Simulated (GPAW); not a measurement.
Two runs for the O K edge of atom 2 in MnH2O2 (Cm). Run A: GPAW, LDA + U (Mn 5 eV), full core hole (charged cell), 15-atom cell with 5.7 Å between holes, 3×3×3 k points, dipole transitions, Gaussian full width 0.9 eV up to 4 eV, rising linearly to 3.5 eV at 25 eV. Run B differs in one choice.

Energy from the lowest empty level; intensity scaled to a mean of 1 over the first 20 eV:

| E (eV) | A | B |
| --- | --- | --- |
| -2.00 | 0.00 | 0.00 |
| -1.25 | 0.00 | 0.00 |
| -0.50 | 0.00 | 0.00 |
| 0.25 | 0.02 | 0.01 |
| 1.00 | 0.23 | 0.15 |
| 1.75 | 0.80 | 0.33 |
| 2.50 | 0.92 | 0.64 |
| 3.25 | 1.74 | 1.33 |
| 4.00 | 1.84 | 1.37 |
| 4.75 | 2.13 | 1.99 |
| 5.50 | 2.73 | 2.91 |
| 6.25 | 1.98 | 2.66 |
| 7.00 | 1.61 | 1.84 |
| 7.75 | 1.33 | 1.33 |
| 8.50 | 1.04 | 1.04 |
| 9.25 | 0.84 | 0.82 |
| 10.00 | 0.79 | 0.82 |
| 10.75 | 0.73 | 0.80 |
| 11.50 | 0.63 | 0.74 |
| 12.25 | 0.65 | 0.85 |
| 13.00 | 0.71 | 0.91 |
| 13.75 | 0.65 | 0.75 |
| 14.50 | 0.53 | 0.55 |
| 15.25 | 0.47 | 0.45 |
| 16.00 | 0.50 | 0.46 |
| 16.75 | 0.60 | 0.55 |
| 17.50 | 0.71 | 0.69 |
| 18.25 | 0.79 | 0.83 |
| 19.00 | 0.86 | 0.94 |
| 19.75 | 0.93 | 1.01 |
| 20.50 | 1.00 | 1.05 |
| 21.25 | 1.03 | 1.07 |
| 22.00 | 1.03 | 1.06 |
| 22.75 | 0.99 | 1.04 |
| 23.50 | 0.93 | 1.00 |
| 24.25 | 0.88 | 0.94 |
| 25.00 | 0.85 | 0.89 |
| 25.75 | 0.83 | 0.84 |
| 26.50 | 0.83 | 0.79 |
| 27.25 | 0.80 | 0.75 |
| 28.00 | 0.76 | 0.71 |
| 28.75 | 0.70 | 0.67 |
| 29.50 | 0.66 | 0.65 |
| 30.25 | 0.65 | 0.65 |
| 31.00 | 0.68 | 0.67 |
| 31.75 | 0.72 | 0.71 |

What was changed?
a) the size of the supercell
b) the broadening
c) the volume of the cell
d) the plane-wave cutoff

(a): run B changes the supercell atoms from 15 to 5, and the k mesh follows the cell. The scaled spectrum changes by 20 % r.m.s. The highest intensity below 16 eV goes from 5.3 eV (2.83) to 5.7 eV (2.98). Other settings could leave a like mark; this is the one that was changed.

Measured cost of the runs behind these results (GPAW, LDA+U, spin-polarised, MnH2O2, cutoff 500 eV), all on 4 MPI ranks of Intel Xeon Platinum 8488C (Sapphire Rapids), shared host:

| run | atoms | k-mesh | spectrum's k-mesh | empty bands | core hole | wall time |
| --- | --- | --- | --- | --- | --- | --- |
| SCF | 5 | 9×9×6 | – | – | – | 32 s |
| core-level spectrum | 15 | 3×3×3 | 3×3×3 | 97 | FCH | 84 s |
| core-level spectrum (altered settings) | 5 | 4×4×3 | 5×5×3 | 35 | FCH | 36 s |

[Hosts, paths, dates, database ids (printed as entryN), source tags and the programs' standing remarks are cut or masked in the printed files.]

[Lists of maxima count a maximum above −3 eV only where it reaches 4 % of the highest in the window and stands out from its surroundings by 2 % of it (1.5 % where it reaches 55 %); shoulders and weaker maxima are passed over, and of the rest the first, up to two pre-edge ones and the few strongest are named.]
